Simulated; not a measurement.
# Bands by layer and vacuum level of bilayer T-CdI2, part 2 of 3

How far below the vacuum do the levels of bilayer T-CdI2 lie, and where along the normal do they sit?

DFT, PBEsol, plane-wave PAW, default files, scalar-relativistic (the session's first sound run).

So far, gap on the k-mesh (eV): step 3 (relaxing the atoms) 2.33.

## 4. Bands by layer

This is the main run. States are solved along the surface zone's path and weighed by where they lie along the normal, since photoemission sees the top layers.

Input file input.yaml:

```yaml
crystal:
  lattice:
    - [4.3463284613, 3.0e-10, 0.0]
    - [-2.1731642309, 3.7640308606, 0.0]
    - [0.0, 0.0, 25.8815004865]
  atoms:
    - { symbol: I, position: [0.0, 0.0, 0.686153123] }
    - { symbol: Cd, position: [0.3333333333, 0.6666666667, 0.6230077986] }
    - { symbol: I, position: [0.6666666667, 0.3333333333, 0.5599468247] }
    - { symbol: I, position: [0.3333333333, 0.6666666667, 0.4399881021] }
    - { symbol: Cd, position: [0.0, 0.0, 0.3770334646] }
    - { symbol: I, position: [0.6666666667, 0.3333333333, 0.3138465651] }
kpoints:
  mp_grid: { grid: [6, 6, 1] }
scf:
  occupations: { method: fermi_dirac, width: 0.02 }
  n_extra_bands: 13
hamiltonian:
  xc: pbesol
  pseudopotentials: { kind: paw }
output:
  forces: true
  write_potential: true
  volumetric_format: []
  efg: { contact_densities: true }
  dos:
    projected: true
    de: 0.05
    e_range: [-30, 12]
    method: { smearing: { sigma: 0.12, scheme: gaussian } }
  eigenstates:
    kpoints:
      - [0.33333333, 0.33333333, 0.0]
      - [0.31666667, 0.31666667, 0.0]
      - [0.3, 0.3, 0.0]
      - [0.28333333, 0.28333333, 0.0]
      - [0.26666667, 0.26666667, 0.0]
      - [0.25, 0.25, 0.0]
      # [... 40 more points ...]
      - [0.36666667, 0.26666667, 0.0]
      - [0.35, 0.3, 0.0]
    e_range: [-8.0, 6.0]
    unfold:
      supercell_matrix: [[1, 0, 0], [0, 1, 0], [0, 0, 1]]
      layers:
        axis: 3
        edges: [0.159296, 0.408522, 0.408622, 0.591377, 0.591477, 0.840703]
```

Launch:

```bash
> dft run input.yaml --threads 4 --pin off --max-ram 12288MiB --backend cpu --events-out ev --progress --plain --runs-dir out
```

Numbers of over 12 decimals in the logs are rounded to 6 here.

What it wrote:

```text
[...]
Cd, I: output.efg is read without spin–orbit coupling, which moves field gradients at and beside such atoms by some per cent and up to a factor of two; PAW files take it under magnetization.noncollinear and magnetization.spin_orbit
[...]
Crystal: 6 atoms, lattice volume = 423.414 Å³
Basis set: ecut = 420 eV, 8385 PW (Γ), exchange–correlation on 60×60×360 points (8 copies of the dense FFT grid, shifted against one another)
Bands: 67, of which v1, the nominal top of the filled ones, is band 54 counted from 1 (53 counted from 0)
Symmetry: 6 space group operations
[...]
k-points: 7 of 36 (time reversal used)
[...]
SCF iter   1: F=—  HF=-46100.549182 eV  |F-HF|=—  |Δ(HF+E_count)|=         —  Δρ=2.31e-3  dr2=2.54e-2  ethr=1.77e-3  ⟨swp⟩=12.3  Hψ=2377  notcnv=0  defer=4
[...]
SCF iter   8: F=-46100.542334 eV  HF=-46100.542334 eV  |F-HF|=1.59e-9  |Δ(HF+E_count)|=   2.69e-7  Δρ=1.08e-6  dr2=1.32e-8  ethr=9.26e-11  ⟨swp⟩=19.1  Hψ=3783  notcnv=0
SCF 1 converged in 8 iterations: F = -46100.542334 eV  dr2 = 1.32e-8
[...]
SCF converged after 8 iterations
Free energy (F): -46100.542334 eV
[...]
Internal energy: -46100.542334 eV  (E = F + TS)
E sigma→0 (E₀):  -46100.542334 eV
Fermi energy:    1.122433 eV
[...]
--- Forces (eV/Å), atoms counted from 1 ---
  atom   1  I      0.00000000     0.00000000     0.05902943
  atom   2  Cd    -0.00000000     0.00000000     0.03034874
  atom   3  I     -0.00000000    -0.00000000     0.03670995
  atom   4  I     -0.00000000    -0.00000000    -0.03462602
  atom   5  Cd     0.00000000    -0.00000000    -0.03025747
  atom   6  I      0.00000000     0.00000000    -0.06120317
  max |Σ_I F_I| component: 1.46e-6 eV/Å
--- PAW observables at the nuclei: V_zz in 10²¹ V/m², potentials from the cell's mean, atoms counted from 1 ---
  atom   1  I  V_zz =   -13.205485   η = 0.0000   by run symmetry: allowed
            electrostatic potential = -8881.066622 V   contact ρ = 1601686.948564 e/Å³
  atom   2  Cd V_zz =    +1.207320   η = 0.0000   by run symmetry: allowed
            electrostatic potential = -7696.750248 V   contact ρ = 1034362.736213 e/Å³
  atom   3  I  V_zz =   -12.894376   η = 0.0000   by run symmetry: allowed
            electrostatic potential = -8881.020584 V   contact ρ = 1601689.899375 e/Å³
  atom   4  I  V_zz =   -12.642765   η = 0.0000   by run symmetry: allowed
            electrostatic potential = -8881.046232 V   contact ρ = 1601689.771025 e/Å³
  atom   5  Cd V_zz =    +1.186171   η = 0.0000   by run symmetry: allowed
            electrostatic potential = -7696.775422 V   contact ρ = 1034362.660052 e/Å³
  atom   6  I  V_zz =   -12.967305   η = 0.0000   by run symmetry: allowed
            electrostatic potential = -8881.089472 V   contact ρ = 1601686.928440 e/Å³
--- Band table (eV; the first three rows and the last of 7) ---
  k-point 0: bands = [... 50 lower, -0.3126, -0.2761, -0.2039, -0.2039, 2.3954, 3.0546, 4.0692, 4.1968, ... 9 higher]
  k-point 1: bands = [... 50 lower, -0.6737, -0.3084, -0.1358, -0.1229, 3.0473, 3.1754, 4.7858, 4.8531, ... 9 higher]
  k-point 2: bands = [... 50 lower, -0.6368, -0.4152, -0.2239, -0.1697, 2.5968, 2.8401, 4.9411, 5.1255, ... 9 higher]
  k-point 6: bands = [... 50 lower, -0.8876, -0.6077, -0.5726, -0.2796, 3.1034, 3.1484, 5.9559, 6.1305, ... 9 higher]
```

Wall time 31 s (4 threads of Intel Xeon Platinum 8259CL at 2.50GHz (Skylake/Cascade Lake), shared host); peak memory 1.4 GiB; 2 min of CPU time.

This step gave:

```yaml
free_energy: -46100.5423 eV
zero_of_energy: valence-band maximum
share_of_occupied_states_in_no_projected_shell: 0.0095 of the occupied states in the window
ionisation_potential_upper_face: 6.344 eV
ionisation_potential_lower_face: 6.344 eV
```

A(k,E), total over k along the path and E. Zero: valence-band maximum.

Ten even steps from '0' (0.0 eV⁻¹) to '9' (7.6 eV⁻¹), each cell a mean:
```
234555455421112356665555544432
433344433468987544222222234444
000112355332122321221111232000
000000001321002332212222200000
000000000013331000000000000000
111111111110001111000000000011
222222212222122222222110122222
000000000001110000001222210000
000000000000000000000000000000
000000000000000000000000000000
000000000001110000000000000000
223333345679997655444444433322
443345666787678875433333334444
112443345421112345565555443211
544444441000000013222222234445
554432100000000000123222223455
111111222222222222211122211111
333322100000000000122333333333
000000000000000000000000000000
000000000000000000000000000000
000000000000000000000000000000
000000000000000000000000000000
```
Columns: k along the path (Å⁻¹) from 0 to 2.28; rows upwards: E (eV) from -6.53 to 6.87.

A(k,E), top over k along the path and E. Zero: valence-band maximum.

Ten even steps from '0' (0.01 eV⁻¹) to '9' (2.36 eV⁻¹), each cell a mean:
```
234555445321112357765555554332
444345433579997654322222334544
000112455432223321222111232000
000000001321002332212222100000
000000000012321000000000000000
111111111111011111000000000011
222222222222222222322100123322
000000000001110000011233210000
000000000000000000000000000000
000000000000000000000000000000
000000000000100000000000000000
222222334578987544444444433222
444445666786668875433333334444
112343345421112345555555543211
444444431000000012322222234444
554432100000000000123221123455
111111233322222333211122221111
333332110000000000123333333333
000000000000000000000000000000
000000000000000000000000000000
000000000000000000000000000000
000000000000000000000000000000
```
Columns: k along the path (Å⁻¹) from 0 to 2.28; rows upwards: E (eV) from -6.53 to 6.87.

A(k,E), middle over k along the path and E. Zero: valence-band maximum.

Values in eV⁻¹, 12 rows by 16 columns, each cell a mean:
```
0.85 1.06 1.35 1.05 0.64 0.59 0.64 0.61 0.69 0.96 0.84 0.90 0.97 0.99 1.16 0.88
0.12 0.23 0.35 0.63 0.91 0.63 0.35 0.45 0.74 0.60 0.60 0.64 0.65 0.66 0.30 0.12
0.07 0.07 0.08 0.10 0.14 0.47 0.65 0.61 0.27 0.13 0.10 0.11 0.12 0.08 0.06 0.07
0.48 0.49 0.48 0.47 0.48 0.48 0.42 0.46 0.49 0.49 0.47 0.37 0.31 0.42 0.49 0.48
0.05 0.05 0.05 0.06 0.06 0.09 0.16 0.11 0.07 0.07 0.10 0.20 0.27 0.15 0.06 0.05
0.09 0.10 0.12 0.16 0.18 0.21 0.24 0.23 0.20 0.18 0.16 0.14 0.13 0.12 0.10 0.09
1.10 1.05 1.15 1.52 1.84 2.40 2.84 2.69 2.07 1.48 1.29 1.25 1.23 1.21 1.14 1.11
0.77 0.98 1.16 1.15 1.31 0.87 0.46 0.60 1.14 1.40 1.26 1.24 1.25 1.20 0.94 0.77
1.31 1.16 0.94 0.67 0.32 0.27 0.25 0.26 0.29 0.50 0.71 0.69 0.65 0.73 1.09 1.31
0.59 0.59 0.56 0.49 0.39 0.33 0.32 0.32 0.35 0.45 0.54 0.60 0.63 0.62 0.60 0.59
0.06 0.06 0.05 0.04 0.03 0.03 0.03 0.03 0.03 0.03 0.04 0.06 0.08 0.07 0.07 0.06
0.02 0.02 0.02 0.01 0.01 0.01 0.01 0.01 0.01 0.01 0.02 0.02 0.02 0.02 0.02 0.02
```
Columns: k along the path (Å⁻¹) from 0 to 2.28; rows upwards: E (eV) from -6.53 to 6.87.

Peaks of A(k,E) at the labelled points: for each region the eleven nearest the zero at most, each over 6 % of that point's highest, and the highest may be left out; weight and spread sum the levels within three half widths or 0.3 eV, so near peaks share levels. Peaks of the spectral function, the first 40 of 76 rows:

```csv
point,weight on,E (eV),A (1/eV),weight near the peak,rms spread of levels (eV)
K,total,-3.85,4.336,2,0.017
K,total,-2.49,6.245,4,0.142
K,total,-1.99,5.236,3,0.136
K,total,-0.55,5.13,4,0.215
K,total,-0.27,3.217,3,0.147
K,total,3.17,4.194,2,0.022
K,total,6.21,4.703,3,0.112
K,total,6.79,2.487,1,0
K,top,-3.87,1.409,0.643,0.001
K,top,-2.49,1.852,1.328,0.156
K,top,-2.27,1.684,1.831,0.25
K,top,-1.99,1.46,0.967,0.141
K,top,-0.57,1.752,1.249,0.2
K,top,3.19,1.452,0.679,0.005
K,top,6.13,1.66,1.02,0.09
K,top,6.79,0.77,0.314,0
K,middle,-3.85,1.518,0.697,0.017
K,middle,-2.51,2.48,1.546,0.135
K,middle,-1.97,2.019,1.067,0.127
K,middle,-0.53,1.971,1.52,0.212
K,middle,-0.27,1.345,1.214,0.149
K,middle,3.17,1.354,0.645,0.022
K,middle,6.19,1.546,0.947,0.104
K,middle,6.79,0.631,0.243,0
Γ,total,-3.49,2.355,1,0
Γ,total,-2.99,2.385,1,0
Γ,total,-1.09,3.025,1,0
Γ,total,-0.25,11.64,9,0.166
Γ,total,2.45,2.343,1,0
Γ,total,3.11,2.381,1,0
Γ,total,4.19,3.767,2,0.064
Γ,total,5.95,11.01,6,0.068
Γ,top,-3.49,0.761,0.32,0
Γ,top,-2.99,0.871,0.372,0
Γ,top,-1.09,0.951,0.334,0
Γ,top,-0.27,3.753,2.566,0.145
Γ,top,2.45,0.797,0.341,0
Γ,top,3.11,0.861,0.367,0
Γ,top,4.17,1.107,0.581,0.064
Γ,top,5.93,3.794,2.089,0.069
```

The DOS has structure finer than the step of the table below, so its rows give means over 1 eV, whole bins alone (the curve runs from -13.9 to 7.30 eV). Peaks (eV: height): total -11.4: 21.0, -7.3: 58.8, -0.2: 12.0, 6.4: 11.4; I 5p -2.0: 7.71, -1.5: 10.2, -0.6: 9.97, -0.2: 11.6; Cd 4d -7.3: 57.5; I 5s -11.4: 20.1; Cd 5s -3.8: 2.68, 3.1: 3.63.

* holds the states left over by the projection beside any projected weight of its own. The DOS by E, zero at the valence-band maximum; means over each step; values in states/eV/cell:

```csv
E (eV),total,I 5p,Cd 4d,I 5s,Cd 5s,Cd 5p*
-13,0,0,0,0,0,0
-12,3.66,0.0308,0.0521,3.36,0.211,0.00497
-11,4.34,0.0185,0.134,4.15,0.0294,0.00764
-10,0,0,0,0,0,0
-9,0,0,0,0,0,0
-8,3.16,0.0829,3.07,0.0112,9.8e-4,0.00289
-7,16.8,0.249,16.4,0.164,0.00794,0.0104
-6,0,0,0,0,0,0
-5,0,0,0,0,0,0
-4,2.78,1.66,0.0308,0.0776,0.990,0.0171
-3,3.41,2.84,0.0301,0.0981,0.369,0.0762
-2,5.30,5.01,0.0476,0.0190,0.0391,0.183
-1,7.26,6.95,0.102,0.0133,0.0210,0.167
0,5.26,5.09,0.117,0.00330,0.0104,0.0358
1,0,0,0,0,0,0
2,0.268,0.0916,4.8e-4,0.00616,0.145,0.0243
3,3.73,1.41,0.00351,0.0726,1.88,0.355
4,0.118,0.00333,0,4.7e-4,0.00383,0.111
5,1.83,0.0458,1.9e-4,0.00548,0.0451,1.74
6,7.45,0.179,0.00124,0.00650,0.0630,7.20
```

This run's widths, added to any smearing of the DOS itself: Gaussian 0.2 eV, Lorentzian 0.05 eV plus 0.08 an eV of depth. Intensity against binding energy, zero at the valence-band maximum; values in % of the maximum within 13 eV:

```csv
binding energy (eV),21.2 eV,60 eV,900 eV,1486.7 eV,5950 eV
-1.0,1.26,0.227,0.333,0.400,1.04
-0.5,2.61,0.313,0.537,0.678,1.98
0.0,53.7,2.73,7.70,10.8,38.9
0.5,93.7,4.91,12.5,17.3,60.8
1.0,68.6,3.47,8.88,12.3,43.0
1.5,77.5,3.57,10.1,14.2,51.0
2.0,51.9,2.61,7.05,9.86,35.3
2.5,36.4,2.03,5.34,7.42,26.3
3.0,25.2,1.72,4.10,5.57,19.5
3.5,23.7,1.99,4.77,6.48,23.9
4.0,16.9,1.90,3.84,5.02,17.0
4.5,4.17,1.60,1.98,2.21,4.56
5.0,2.90,2.18,2.36,2.46,3.59
5.5,3.33,3.41,3.54,3.62,4.42
6.0,5.23,6.21,6.35,6.42,7.13
6.5,11.6,14.7,15.0,15.1,15.8
7.0,41.6,54.1,54.8,55.1,56.0
7.5,70.0,91.6,91.1,91.0,90.7
8.0,20.8,27.1,26.9,26.9,27.5
8.5,7.18,9.29,9.38,9.46,10.7
9.0,3.55,4.59,4.79,4.93,6.84
9.5,2.13,2.79,3.13,3.34,6.28
10.0,1.42,2.00,2.59,2.94,7.99
10.5,-,1.78,2.99,3.71,14.1
11.0,-,2.34,5.40,7.24,33.5
11.5,-,3.11,8.42,11.6,57.0
12.0,-,1.89,5.09,7.01,34.2
12.5,-,1.00,2.34,3.14,14.5
13.0,-,0.644,1.28,1.66,7.07
13.5,-,0.473,0.837,1.05,4.14
```

Maxima picked by a test of local sharpness, so broad peaks and shoulders can be missing; peaks within 0.45 eV of a curve's cut are left out. Valence peaks, by row:

```csv
photon energy (eV),binding energy (eV),height (% of the maximum within 13 eV),main shell,its share (%)
21.2,7.378,76.42,Cd 4d,95.93
21.2,3.678,24.82,I 5p,96.43
21.2,2.628,38.38,I 5p,98.31
21.2,1.978,52.03,I 5p,98.78
21.2,1.528,77.92,I 5p,99.12
21.2,0.6283,100,I 5p,98.88
21.2,0.2283,98.5,I 5p,98.78
60,7.378,100,Cd 4d,99.8
60,0.6283,5.259,I 5p,72.86
900,11.48,8.459,I 5s,82.4
900,7.378,100,Cd 4d,99.27
900,3.728,5.082,I 5p,58.36
900,2.678,5.63,I 5p,83.24
900,1.528,10.16,I 5p,91.86
900,0.6283,13.08,I 5p,88.95
900,0.2283,13.76,I 5p,88.16
1487,11.48,11.64,I 5s,86.81
1487,7.378,100,Cd 4d,98.94
1487,3.728,6.877,I 5p,62.64
1487,2.628,7.829,I 5p,87.18
1487,1.528,14.28,I 5p,93.77
1487,0.6283,17.96,I 5p,91.85
1487,0.2283,19.31,I 5p,91.4
5950,11.48,57.13,I 5s,96.33
5950,7.378,100,Cd 4d,95.18
5950,3.678,25.34,I 5p,64.71
5950,2.628,27.89,I 5p,92.78
5950,1.978,35.49,I 5p,95.7
5950,1.528,51.42,I 5p,96.76
5950,0.6283,61.88,I 5p,97.06
5950,0.2283,69.29,I 5p,97.17
```

From the valence-band maximum. The planar mean, electrostatic potential by z:

z (Å), planar mean, electrostatic potential (eV) and a bar from the least value:
```
        0       6.34 ##############################
        1       6.35 ##############################
        2       6.35 ##############################
        3       6.35 ##############################
        4       6.35 ##############################
        5       6.35 ##############################
        6       6.26 ##############################
        7       4.51 ########################
        8       0.36 #########
        9      -1.37 ###
       10      -1.94 #
       11      -0.82 #####
       12       0.78 ##########
       13       5.34 ##########################
       14       0.34 #########
       15      -1.16 ####
       16      -2.15 
       17      -1.41 ###
       18       0.28 #########
       19       5.06 #########################
       20       6.27 ##############################
       21       6.33 ##############################
       22       6.34 ##############################
       23       6.34 ##############################
       24       6.34 ##############################
       25       6.34 ##############################
```

Window up to 7.3 eV. Shell moments, by row:

```csv
element,shell,occupied states an atom,centre of occupied part (eV),rms width of occupied part (eV),centre up to the window's top (eV),rms width up to the window's top (eV)
I,5s,1.974,-11.2,1.498,-11.03,2.167
I,5p,5.483,-1.587,1.4,-1.178,1.978
Cd,5s,0.8391,-4.735,2.934,-0.2858,4.405
Cd,5p*,0.2524,-2.092,1.944,5.989,1.684
Cd,4d,9.992,-7.302,0.8937,-7.299,0.9175
```

Table of broadened DOS, unweighted empty DOS by E, zero at the valence-band maximum; read off at these points:

```csv
E (eV),"broadened DOS, unweighted empty DOS (states/eV/cell)"
-0.95,0
-0.75,0
-0.55,0
-0.35,0
-0.15,0
0.05,0
0.25,0
0.45,0
0.65,0
0.85,0
1.15,0
1.35,3.4e-5
1.55,9.8e-4
1.75,0.0137
1.95,0.0966
2.15,0.375
2.35,0.942
2.55,1.88
2.75,3.35
2.95,4.76
3.05,4.96
3.15,4.62
3.35,2.78
3.55,0.977
3.75,0.222
3.95,0.133
4.15,0.195
4.35,0.268
4.55,0.712
4.85,2.32
5.05,2.57
5.25,2.31
5.45,3.38
5.65,5.44
5.85,6.42
6.05,6.91
6.25,8.14
6.45,8.84
6.65,8.24
```

Recipe: projected DOS times atomic cross section and asymmetry factor (unpolarised light, 54.7° from the beam), occupied states only, Fermi edge at 20 K, a Lorentzian width of 0.05 eV growing by 0.08 eV per eV of binding energy, and a resolution of 0.2 eV. Each atom is damped by exp[−depth/(λ cos θ)], θ = 75° from the normal, λ from the universal curve. Curves are cut 10 eV under the photon energy, above any shell that the free atom's threshold puts out of reach, or at the lower edge of the window: 10.4 eV at 21.2 eV, 13.9 eV at 60 eV, 13.9 eV at 900 eV, 13.9 eV at 1486.7 eV and 13.9 eV at 5950 eV. A star in tables and legends marks shells that hold the states left over by the projection (0.9 % of the filled ones), a stand-in for orbitals that the files don't project on. Matrix elements of the solid and inelastic losses aren't modelled, nor non-dipole terms, which matter above 3 keV.

How the area divides among the shells (%):

```csv
shell,21.2 eV,60 eV,900 eV,1486.7 eV,5950 eV
I 5s,0.0,2.3,7.8,10.2,26.7
I 5p,72.4,6.5,17.4,22.5,40.4
Cd 5s,0.0,0.1,0.6,0.8,2.1
Cd 4d,27.5,91.1,74.1,66.4,30.7
```

Regions along c: top from 15.3 to 21.8 Å, middle from 10.6 to 15.3 Å.

States with weight above 0.08 nearest the zero at K of the zone, within the window kept, -4.0 to 6.9 eV (levels that the program groups as degenerate share a row):

```csv
E (eV),"weight, total","weight, top","weight, middle"
-2.66,1.00,0.33,0.47
-2.49,1.00,0.13,0.27
-2.49,1.00,0.41,0.53
-2.26,1.00,0.46,0.28
-1.98,1.00,0.43,0.36
-1.96,1.00,0.08,0.43
-0.84,1.00,0.31,0.31
-0.56,1.00,0.67,0.32
-0.52,1.00,0.04,0.45
-0.23,1.00,0.24,0.44
```

States with weight above 0.08 nearest the zero at Γ of the zone, within the window kept, -4.0 to 6.9 eV (levels that the program groups as degenerate share a row):

```csv
E (eV),"weight, total","weight, top","weight, middle"
-3.48,1.00,0.32,0.39
-2.99,1.00,0.37,0.23
-1.10,1.00,0.33,0.34
-0.60,2.00,0.38,1.37
-0.45,2.00,0.60,0.69
-0.26,2.00,0.94,0.39
-0.23,1.00,0.31,0.38
-0.15,2.00,0.34,1.03
2.44,1.00,0.34,0.31
3.10,1.00,0.37,0.27
```

States with weight above 0.08 nearest the zero at M of the zone, within the window kept, -4.0 to 6.9 eV (levels that the program groups as degenerate share a row):

```csv
E (eV),"weight, total","weight, top","weight, middle"
-1.69,1.00,0.28,0.50
-1.59,1.00,0.24,0.39
-1.50,1.00,0.29,0.35
-1.40,1.00,0.45,0.33
-0.54,1.00,0.25,0.32
-0.43,1.00,0.34,0.36
-0.28,1.00,0.35,0.39
-0.16,1.00,0.23,0.49
2.33,1.00,0.45,0.32
2.56,1.00,0.24,0.31
```

The largest force component on a free atom is 0.061 eV/Å. The relaxation held a dispersion term that this run leaves out, so the two needn't agree; the term doesn't enter the levels.

(Part 2 of 3 ends here.)

[Logs are printed without paths, hosts, clocks, repeated set-up lines and the standing remarks that a program may print on its own settings, such as how far it seeks lower states.]

[Hosts, paths, dates, database ids (printed as entryN), source tags and the programs' standing remarks are cut or masked in the printed files.]

[Maps of the electrostatic potential energy from the program leave out the sawtooth potential of an applied field or a dipole correction, so their vacuum need not be flat; work functions include it.]
